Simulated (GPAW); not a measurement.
# Se K-edge XANES of MgSe (P6_3mc), part 3 of 3

How does the Se K edge of MgSe (P6_3mc) move when the bonds are compressed or stretched?

GPAW 26.7.0; X-ray absorption from dipole matrix elements to empty bands, plane-wave PAW LDA.

So far. Step 4 (Spectrum with FCH, Se atom 1): The energy difference (zero at 12671 eV) isn't read as a photon energy: for so heavy an absorber the terms left out (the hole's spin, the functional's error) amount to tens of eV or more. Step 6 (Spectrum with FCH, Se atom 1): Against the first run the r.m.s. difference is 7 %. The highest intensity below 24 eV goes from 4.4 eV (1.55) to 4.8 eV (1.52).

### 7. Supercell without a hole, the energy reference

Level of this step: plane-wave PAW DFT, LDA, self-consistent field (GPAW).

The cell changes for the next run, so it gets a reference energy of its own.

The cell differs from the one that the last finished run ended in (a 7.086 → 7.238 Å, b 7.086 → 7.238 Å, c 7.770 → 7.937 Å).

Input file scf.py:

```python
import numpy as np
from ase import Atoms
from ase.parallel import parprint, paropen
from gpaw import GPAW, PW, FermiDirac, Mixer, MixerDif, setup_paths
from gpaw.test import gen
setup_paths.insert(0, '.')
gen('Se', name='nch1s', xcname='LDA', corehole=(1, 0, 0), write_xml=True)
from gpaw.mpi import world
world.barrier()

atoms = Atoms('Se6Mg6',
    cell=[[6.26823482, 3.61896706, 0],
     [6.26823482, -3.61896706, 0],
     [-4.17882321, 0, -6.74785739]],
    scaled_positions=[[0.20777075, 0.54110408, 0.62331224],
     [0.54110408, 0.87443741, 0.62331224],
     [0.87443741, 0.20777075, 0.62331224],
     [0.04110408, 0.70777075, 0.12331224],
     [0.37443741, 0.04110408, 0.12331224],
     [0.70777075, 0.37443741, 0.12331224],
     [0.00056259, 0.33389592, 0.00168776],
     [0.33389592, 0.66722925, 0.00168776],
     [0.66722925, 0.00056259, 0.00168776],
     [0.16722925, 0.83389592, 0.50168776],
     [0.50056259, 0.16722925, 0.50168776],
     [0.83389592, 0.50056259, 0.50168776]],
    pbc=True)
atoms.calc = calc = GPAW(legacy_gpaw=True, mode=PW(430), xc='LDA', setups={0: 'nch1s'},
    kpts={'size': (2, 2, 2), 'gamma': True}, occupations=FermiDirac(0.02),
    charge=0, mixer=Mixer(0.1, 5, 50), maxiter=150,
    convergence={'density': 0.0001}, txt='scf.txt')
energy = atoms.get_potential_energy() + calc.get_reference_energy()
ef = calc.get_fermi_level()
out = dict(energy=energy, fermi=ef, forces=atoms.get_forces().tolist())
parprint(f'all-electron energy {energy:.4f} eV, Fermi level {ef:.4f} eV')
ev = np.array([[calc.get_eigenvalues(k, s) for k in range(len(calc.get_ibz_k_points()))] for s in range(calc.get_number_of_spins())])
out['homo'], out['lumo'], out['counts'] = ev[ev < ef].max(), ev[ev > ef].min(), sorted(set((ev < ef).sum((0, 2)).tolist()))
out['filled'] = (ev[:, 0] < ef).sum(1).tolist()
import json
with paropen('out.json', 'w') as f:
    json.dump(out, f)
```

Run with:

```sh
> OMP_NUM_THREADS=1 mpirun -n 2 gpaw python scf.py
```

Numbers of over 12 decimals in the logs are rounded to 6 here.

What it wrote:

```text
Input parameters:
  convergence: {density: 0.0001}
  kpts: {gamma: True,
         size: (2, 2, 2)}
  maxiter: 150
  mixer: {backend: pulay,
          beta: 0.1,
          method: separate,
          nmaxold: 5,
          weight: 50}
  mode: {ecut: 430.0,
         name: pw}
  occupations: {fixmagmom: False,
                name: fermi-dirac,
                width: 0.02}
  setups: {0: nch1s}

Initialize ...

[...]
4s(2) :    -0.642093     1.095786
*s    :     0.357907
4p(4) :    -0.244602     1.027373
*p    :     0.755398
*d    :     0.000000
--------------------------------

Diagonalizing with gridspacing h=0.050

state   all-electron     PAW
-------------------------------
4s:      -0.642093    -0.642657
4p:      -0.244602    -0.244988
*d:                    0.040490
*f:                    0.073581
-------------------------------
all-electron energy -428717.3912 eV, Fermi level 2.7703 eV
[key lines of the parts left out:]
Converged after 14 iterations.
Dipole moment: (-7.101326, 0.000111, 12.549569) |e|*Ang
Free energy:    -50.969266
Fermi level: 2.77035
```

Wall time 36 s (2 MPI ranks of Arm Neoverse V2, shared host); peak memory 0.3 GiB.

Reference energy: -428717.391 eV with the cores included.

### 8. Spectrum with FCH, Se atom 1

Shorter bonds are expected to push antibonding states and scattering resonances up, and longer ones down; the cell is scaled to test that.

Changed against the first core-hole run: volume scale from 1 to 0.97.

Input file xas.py:

```python
import numpy as np
from ase import Atoms
from ase.parallel import parprint, paropen
from gpaw import GPAW, PW, FermiDirac, Mixer, MixerDif, setup_paths
from gpaw.test import gen
setup_paths.insert(0, '.')
gen('Se', name='fch1s', xcname='LDA', corehole=(1, 0, 1), write_xml=True)
from gpaw.mpi import world
world.barrier()

atoms = Atoms('Se6Mg6',
    cell=[[6.26823482, 3.61896706, 0],
     [6.26823482, -3.61896706, 0],
     [-4.17882321, 0, -6.74785739]],
    scaled_positions=[[0.20777075, 0.54110408, 0.62331224],
     [0.54110408, 0.87443741, 0.62331224],
     [0.87443741, 0.20777075, 0.62331224],
     [0.04110408, 0.70777075, 0.12331224],
     [0.37443741, 0.04110408, 0.12331224],
     [0.70777075, 0.37443741, 0.12331224],
     [0.00056259, 0.33389592, 0.00168776],
     [0.33389592, 0.66722925, 0.00168776],
     [0.66722925, 0.00056259, 0.00168776],
     [0.16722925, 0.83389592, 0.50168776],
     [0.50056259, 0.16722925, 0.50168776],
     [0.83389592, 0.50056259, 0.50168776]],
    pbc=True)
atoms.calc = calc = GPAW(legacy_gpaw=True, mode=PW(430), xc='LDA', setups={0: 'fch1s'},
    kpts={'size': (2, 2, 2), 'gamma': True}, occupations=FermiDirac(0.02),
    charge=0, mixer=Mixer(0.1, 5, 50), maxiter=150,
    convergence={'density': 0.0001}, txt='scf.txt')
energy = atoms.get_potential_energy() + calc.get_reference_energy()
ef = calc.get_fermi_level()
out = dict(energy=energy, fermi=ef, forces=atoms.get_forces().tolist())
parprint(f'all-electron energy {energy:.4f} eV, Fermi level {ef:.4f} eV')
ev = np.array([[calc.get_eigenvalues(k, s) for k in range(len(calc.get_ibz_k_points()))] for s in range(calc.get_number_of_spins())])
out['homo'], out['lumo'], out['counts'] = ev[ev < ef].max(), ev[ev > ef].min(), sorted(set((ev < ef).sum((0, 2)).tolist()))
out['filled'] = (ev[:, 0] < ef).sum(1).tolist()

from ase.units import Ha
from gpaw.xas import dipole_matrix_elements
nb = int(calc.get_number_of_electrons() / 2) + 184
top, nb = nb, nb + 8 + nb // 12
nscf = calc.fixed_density(kpts={'size': (2, 2, 2), 'gamma': True}, nbands=nb,
    convergence={'bands': top, 'eigenstates': 1e-5}, maxiter=60, txt='nscf.txt')
cell = atoms.cell.array
ops = [cell.T @ U.T @ np.linalg.inv(cell.T) for U in nscf.wfs.kd.symmetry.op_scc]
filled = [48]  # bands filled in the ground state, by spin
E = np.arange(-6, 34, 0.1)
fwhm = np.interp(E, [4, 25], [2.33, 3.5])
Y, X, zero, highest = 0, 0, 1e9, 1e9
for spin in range(nscf.get_number_of_spins()):
    wfs = nscf.wfs
    A = dipole_matrix_elements(wfs.setups[0])
    eps = np.zeros((wfs.kd.nibzkpts, nb))
    d = np.zeros((3, A.shape[1], wfs.kd.nibzkpts, nb), complex)
    for kpt in wfs.kpt_u:
        if kpt.s == spin and 0 in kpt.P_ani:
            eps[kpt.k] = kpt.eps_n * Ha
            d[:, :, kpt.k] = (kpt.weight * wfs.nspins / 2) ** 0.5 * np.inner(A, kpt.P_ani[0])
    world.sum(eps)
    world.sum(d)
    T = np.einsum('amkn,bmkn->abkn', d, d.conj()).real
    T = sum(np.einsum('ai,ijkn,bj->abkn', R, T, R) for R in ops) / len(ops)
    empty = np.ones_like(eps, bool) & (np.arange(nb) >= filled[spin])
    zero, highest = min(zero, eps[empty].min()), min(highest, eps[:, top - 1].min())
    lines = [(eps, T, empty)] if spin == 0 else lines + [(eps, T, empty)]
for eps, T, empty in lines:
    f = np.einsum('aakn->akn', T).reshape(3, -1)
    x = eps.ravel() - zero
    w = np.interp(x, E, fwhm) / 2.35482
    g = np.exp(-0.5 * ((E[:, None] - x) / w) ** 2) / (w * (2 * np.pi) ** 0.5)
    Y = Y + (f * empty.ravel()) @ g.T
    X = X + (f * ~empty.ravel()) @ g.T
out.update(E=E.round(2).tolist(), xas=Y.tolist(), xes=X.tolist(), zero=zero, valid=highest - zero, nk=len(eps), nb=nb)
for i in range(0, len(E), 10):
    parprint(f'{E[i]:7.2f}', *(f'{v:10.3e}' for v in Y[:, i]))
import json
with paropen('out.json', 'w') as f:
    json.dump(out, f)
```

Run with:

```sh
> OMP_NUM_THREADS=1 mpirun -n 2 gpaw python xas.py
```

What it wrote:

```text
Input parameters:
  convergence: {density: 0.0001}
  kpts: {gamma: True,
         size: (2, 2, 2)}
  maxiter: 150
  mixer: {backend: pulay,
          beta: 0.1,
          method: separate,
          nmaxold: 5,
          weight: 50}
  mode: {ecut: 430.0,
         name: pw}
  occupations: {fixmagmom: False,
                name: fermi-dirac,
                width: 0.02}
  setups: {0: fch1s}

Initialize ...

[...]
*p    :     0.350513
*d    :     0.000000
--------------------------------

Diagonalizing with gridspacing h=0.050

state   all-electron     PAW
-------------------------------
4s:      -1.105925    -1.106630
4p:      -0.649487    -0.650084
*d:                   -0.134651
*f:                   -0.017877
-------------------------------
all-electron energy -416050.3493 eV, Fermi level 2.8808 eV
[...]
32.00  5.785e-08  5.785e-08  5.173e-08
  33.00  6.474e-08  6.474e-08  6.277e-08
[key lines of the parts left out:]
Converged after 16 iterations.
Dipole moment: (-7.621604, -0.345078, 12.243013) |e|*Ang
Free energy:    -65.109927
Fermi level: 2.88076
```

It took 3.6 min on 2 MPI ranks; peak memory 0.52 GiB; 7.1 min of CPU time.

```csv
E (eV),first run,this run
-2.0,0.00,0.00
-1.0,0.00,0.00
0.0,0.04,0.04
1.0,0.27,0.27
2.0,0.80,0.80
3.0,1.34,1.32
4.0,1.54,1.52
5.0,1.53,1.52
6.0,1.34,1.36
7.0,1.00,1.02
8.0,0.80,0.80
9.0,0.75,0.76
10.0,0.74,0.74
11.0,0.82,0.80
12.0,0.96,0.94
13.0,1.09,1.07
14.0,1.10,1.10
15.0,1.01,1.01
16.0,1.00,0.98
17.0,1.11,1.09
18.0,1.15,1.17
19.0,1.05,1.10
20.0,0.93,0.96
21.0,0.85,0.87
22.0,0.81,0.82
23.0,0.82,0.82
24.0,0.87,0.87
25.0,0.88,0.89
26.0,0.81,0.84
27.0,0.71,0.75
28.0,0.64,0.67
29.0,0.58,0.60
30.0,0.55,0.56
31.0,0.57,0.54
32.0,0.64,0.58
```

The scaled spectrum changes by 2 % r.m.s. The highest intensity below 24 eV goes from 4.4 eV (1.55) to 4.6 eV (1.54).

The photon energy of the zero moves by +0.13 eV.

### 9. Supercell without a hole, the energy reference

The cell changes for the next run, so it gets a reference energy of its own.

The cell differs from the one that the last finished run ended in (a 7.238 → 7.384 Å, b 7.238 → 7.384 Å, c 7.937 → 8.097 Å).

scf.py, as its differences from that of step 7:

```diff
@@ -11,5 +11,5 @@
 atoms = Atoms('Se6Mg6',
-    cell=[[6.26823482, 3.61896706, 0],
-     [6.26823482, -3.61896706, 0],
-     [-4.17882321, 0, -6.74785739]],
+    cell=[[6.39489996, 3.69209721, 0],
+     [6.39489996, -3.69209721, 0],
+     [-4.26326664, 0, -6.88421448]],
     scaled_positions=[[0.20777075, 0.54110408, 0.62331224],
```

Run with:

```sh
> OMP_NUM_THREADS=1 mpirun -n 2 gpaw python scf.py
```

What it wrote:

```text
Input parameters:
  convergence: {density: 0.0001}
  kpts: {gamma: True,
         size: (2, 2, 2)}
  maxiter: 150
  mixer: {backend: pulay,
          beta: 0.1,
          method: separate,
          nmaxold: 5,
          weight: 50}
  mode: {ecut: 430.0,
         name: pw}
  occupations: {fixmagmom: False,
                name: fermi-dirac,
                width: 0.02}
  setups: {0: nch1s}

Initialize ...

[...]
4s(2) :    -0.642093     1.095786
*s    :     0.357907
4p(4) :    -0.244602     1.027373
*p    :     0.755398
*d    :     0.000000
--------------------------------

Diagonalizing with gridspacing h=0.050

state   all-electron     PAW
-------------------------------
4s:      -0.642093    -0.642657
4p:      -0.244602    -0.244988
*d:                    0.040490
*f:                    0.073581
-------------------------------
all-electron energy -428717.1817 eV, Fermi level 2.2240 eV
[key lines of the parts left out:]
Converged after 15 iterations.
Dipole moment: (-8.028121, 0.000010, 12.211982) |e|*Ang
Free energy:    -50.759716
Fermi level: 2.22403
```

Wall time 39 s (2 MPI ranks); peak memory 0.31 GiB.

Reference energy: -428717.182 eV with the cores included.

### 10. Spectrum with FCH, Se atom 1

Shorter bonds are expected to push antibonding states and scattering resonances up, and longer ones down; the cell is scaled to test that.

Changed against the first core-hole run: volume scale from 1 to 1.03.

xas.py, as its differences from that of step 8:

```diff
@@ -11,5 +11,5 @@
 atoms = Atoms('Se6Mg6',
-    cell=[[6.26823482, 3.61896706, 0],
-     [6.26823482, -3.61896706, 0],
-     [-4.17882321, 0, -6.74785739]],
+    cell=[[6.39489996, 3.69209721, 0],
+     [6.39489996, -3.69209721, 0],
+     [-4.26326664, 0, -6.88421448]],
     scaled_positions=[[0.20777075, 0.54110408, 0.62331224],
@@ -41,3 +41,3 @@
 from gpaw.xas import dipole_matrix_elements
-nb = int(calc.get_number_of_electrons() / 2) + 184
+nb = int(calc.get_number_of_electrons() / 2) + 196
 top, nb = nb, nb + 8 + nb // 12
```

Run with:

```sh
> OMP_NUM_THREADS=1 mpirun -n 2 gpaw python xas.py
```

What it wrote:

```text
Input parameters:
  convergence: {density: 0.0001}
  kpts: {gamma: True,
         size: (2, 2, 2)}
  maxiter: 150
  mixer: {backend: pulay,
          beta: 0.1,
          method: separate,
          nmaxold: 5,
          weight: 50}
  mode: {ecut: 430.0,
         name: pw}
  occupations: {fixmagmom: False,
                name: fermi-dirac,
                width: 0.02}
  setups: {0: fch1s}

Initialize ...

[...]
*p    :     0.350513
*d    :     0.000000
--------------------------------

Diagonalizing with gridspacing h=0.050

state   all-electron     PAW
-------------------------------
4s:      -1.105925    -1.106630
4p:      -0.649487    -0.650084
*d:                   -0.134651
*f:                   -0.017877
-------------------------------
all-electron energy -416049.7249 eV, Fermi level 2.3516 eV
[...]
32.00  6.738e-08  6.738e-08  6.589e-08
  33.00  7.720e-08  7.721e-08  8.208e-08
[key lines of the parts left out:]
Converged after 16 iterations.
Dipole moment: (-8.555926, -0.348831, 11.895906) |e|*Ang
Free energy:    -64.485558
Fermi level: 2.35163
```

Run time: 4 min. Hardware: 2 MPI ranks; peak memory 0.55 GiB; 8 min of CPU time.

```csv
E (eV),first run,this run
-2.0,0.00,0.00
-1.0,0.00,0.00
0.0,0.04,0.04
1.0,0.27,0.27
2.0,0.80,0.81
3.0,1.34,1.35
4.0,1.54,1.55
5.0,1.53,1.53
6.0,1.34,1.33
7.0,1.00,0.99
8.0,0.80,0.79
9.0,0.75,0.74
10.0,0.74,0.74
11.0,0.82,0.84
12.0,0.96,0.99
13.0,1.09,1.10
14.0,1.10,1.09
15.0,1.01,1.01
16.0,1.00,1.03
17.0,1.11,1.13
18.0,1.15,1.13
19.0,1.05,1.01
20.0,0.93,0.90
21.0,0.85,0.83
22.0,0.81,0.80
23.0,0.82,0.83
24.0,0.87,0.88
25.0,0.88,0.85
26.0,0.81,0.77
27.0,0.71,0.68
28.0,0.64,0.61
29.0,0.58,0.57
30.0,0.55,0.57
31.0,0.57,0.61
32.0,0.64,0.70
```

Against the first run the r.m.s. difference is 2 %. The highest intensity below 24 eV stays at 4.4 eV.

The photon energy of the zero moves by -0.12 eV.

### 11. The volumes side by side

```csv
volume,nearest distance (Å),shift of the zero (eV),maximum 1 (eV above own zero),maximum 2 (eV above own zero),maximum 3 (eV above own zero),maximum 4 (eV above own zero)
0.91,2.495,+0.41,4.8,14.0,18.6,25.6
0.97,2.548,+0.13,4.6,13.8,18.0,24.8
1,2.574,+0.00,4.4,13.6,17.8,24.6
1.03,2.600,-0.12,4.4,13.4,17.6,24.2
```

The curves, each shifted by its zero's change so that they share one photon-energy axis, counted from the zero at V × 1:

```csv
E (eV),V × 0.91,V × 0.97,V × 1,V × 1.03
-2.0,0.00,0.00,0.00,0.00
-1.0,0.00,0.00,0.00,0.00
0.0,0.02,0.03,0.04,0.06
1.0,0.15,0.22,0.27,0.32
2.0,0.57,0.72,0.80,0.89
3.0,1.12,1.27,1.34,1.39
4.0,1.43,1.51,1.54,1.56
5.0,1.52,1.53,1.53,1.51
6.0,1.47,1.39,1.34,1.29
7.0,1.20,1.06,1.00,0.95
8.0,0.89,0.82,0.80,0.78
9.0,0.79,0.76,0.75,0.73
10.0,0.78,0.74,0.74,0.74
11.0,0.76,0.79,0.82,0.85
12.0,0.83,0.92,0.96,1.00
13.0,0.98,1.06,1.09,1.10
14.0,1.10,1.11,1.10,1.08
15.0,1.09,1.03,1.01,1.01
16.0,0.97,0.97,1.00,1.04
17.0,0.96,1.07,1.11,1.14
18.0,1.10,1.17,1.15,1.12
19.0,1.19,1.11,1.05,1.00
20.0,1.11,0.98,0.93,0.89
21.0,0.97,0.88,0.85,0.82
22.0,0.88,0.83,0.81,0.80
23.0,0.84,0.82,0.82,0.84
24.0,0.84,0.86,0.87,0.88
25.0,0.89,0.89,0.88,0.84
26.0,0.92,0.85,0.81,0.76
27.0,0.88,0.77,0.71,0.67
28.0,0.79,0.68,0.64,0.60
29.0,0.71,0.61,0.58,0.57
30.0,0.63,0.56,0.55,0.57
31.0,0.57,0.54,0.57,0.62
32.0,0.53,0.57,0.64,0.72
```

### 12. Summary of results

| Quantity | Value |
| --- | --- |
| absorber and edge | Se K, atom 1 of the ground-state input (counted from 1) |
| surroundings | 4 Mg at 2.57 Å (tetrahedral, site symmetry 3m) |
| highest intensity below 24 eV | 4.4 eV above the zero, height 1.55 |

**Reading.** From V × 0.91 to V × 1.03 the nearest distance grows by 0.105 Å and the zero moves by -0.54 eV. Above their own zero, the maxima move from 4.8 to 4.4 eV, from 14.0 to 13.4 eV, from 18.6 to 17.6 eV and from 25.6 to 24.2 eV. The one highest in energy moves most, in the direction that the rule ΔE·R² ≈ constant for scattering resonances gives. The Se K edge of atom 1, with 4 Mg at 2.57 Å (tetrahedral, site symmetry 3m), has its highest intensity of the first 24 eV at 4.4 eV above the zero, 1.6 times the mean level of the first 20 eV (Gaussian full width 2.33 eV up to 4 eV, rising linearly to 3.5 eV at 25 eV). At the Se K edge of atom 1 polarisation matters most near 5.4 eV, where the curves differ by 0.3 on this scale. The script folds with a Gaussian, whereas the core hole's own line is a Lorentzian, so the onset is too steep and the first peak too high. The mesh is coarse (0.52 Å⁻¹ between points), so small maxima may be mesh ripples. The structure is a computed Materials Project entry and may be a hypothetical form.

[Banner, clock and machine lines of the logs are left out without a mark of their own.]

[Logs are printed without paths, hosts, clocks, repeated set-up lines and the standing remarks that a program may print on its own settings, such as how far it seeks lower states.]

[Hosts, paths, dates, database ids (printed as entryN), source tags and the programs' standing remarks are cut or masked in the printed files.]

[Lists of maxima count a maximum above −3 eV only where it reaches 4 % of the highest in the window and stands out from its surroundings by 2 % of it (1.5 % where it reaches 55 %); shoulders and weaker maxima are passed over, and of the rest the first, up to two pre-edge ones and the few strongest are named.]
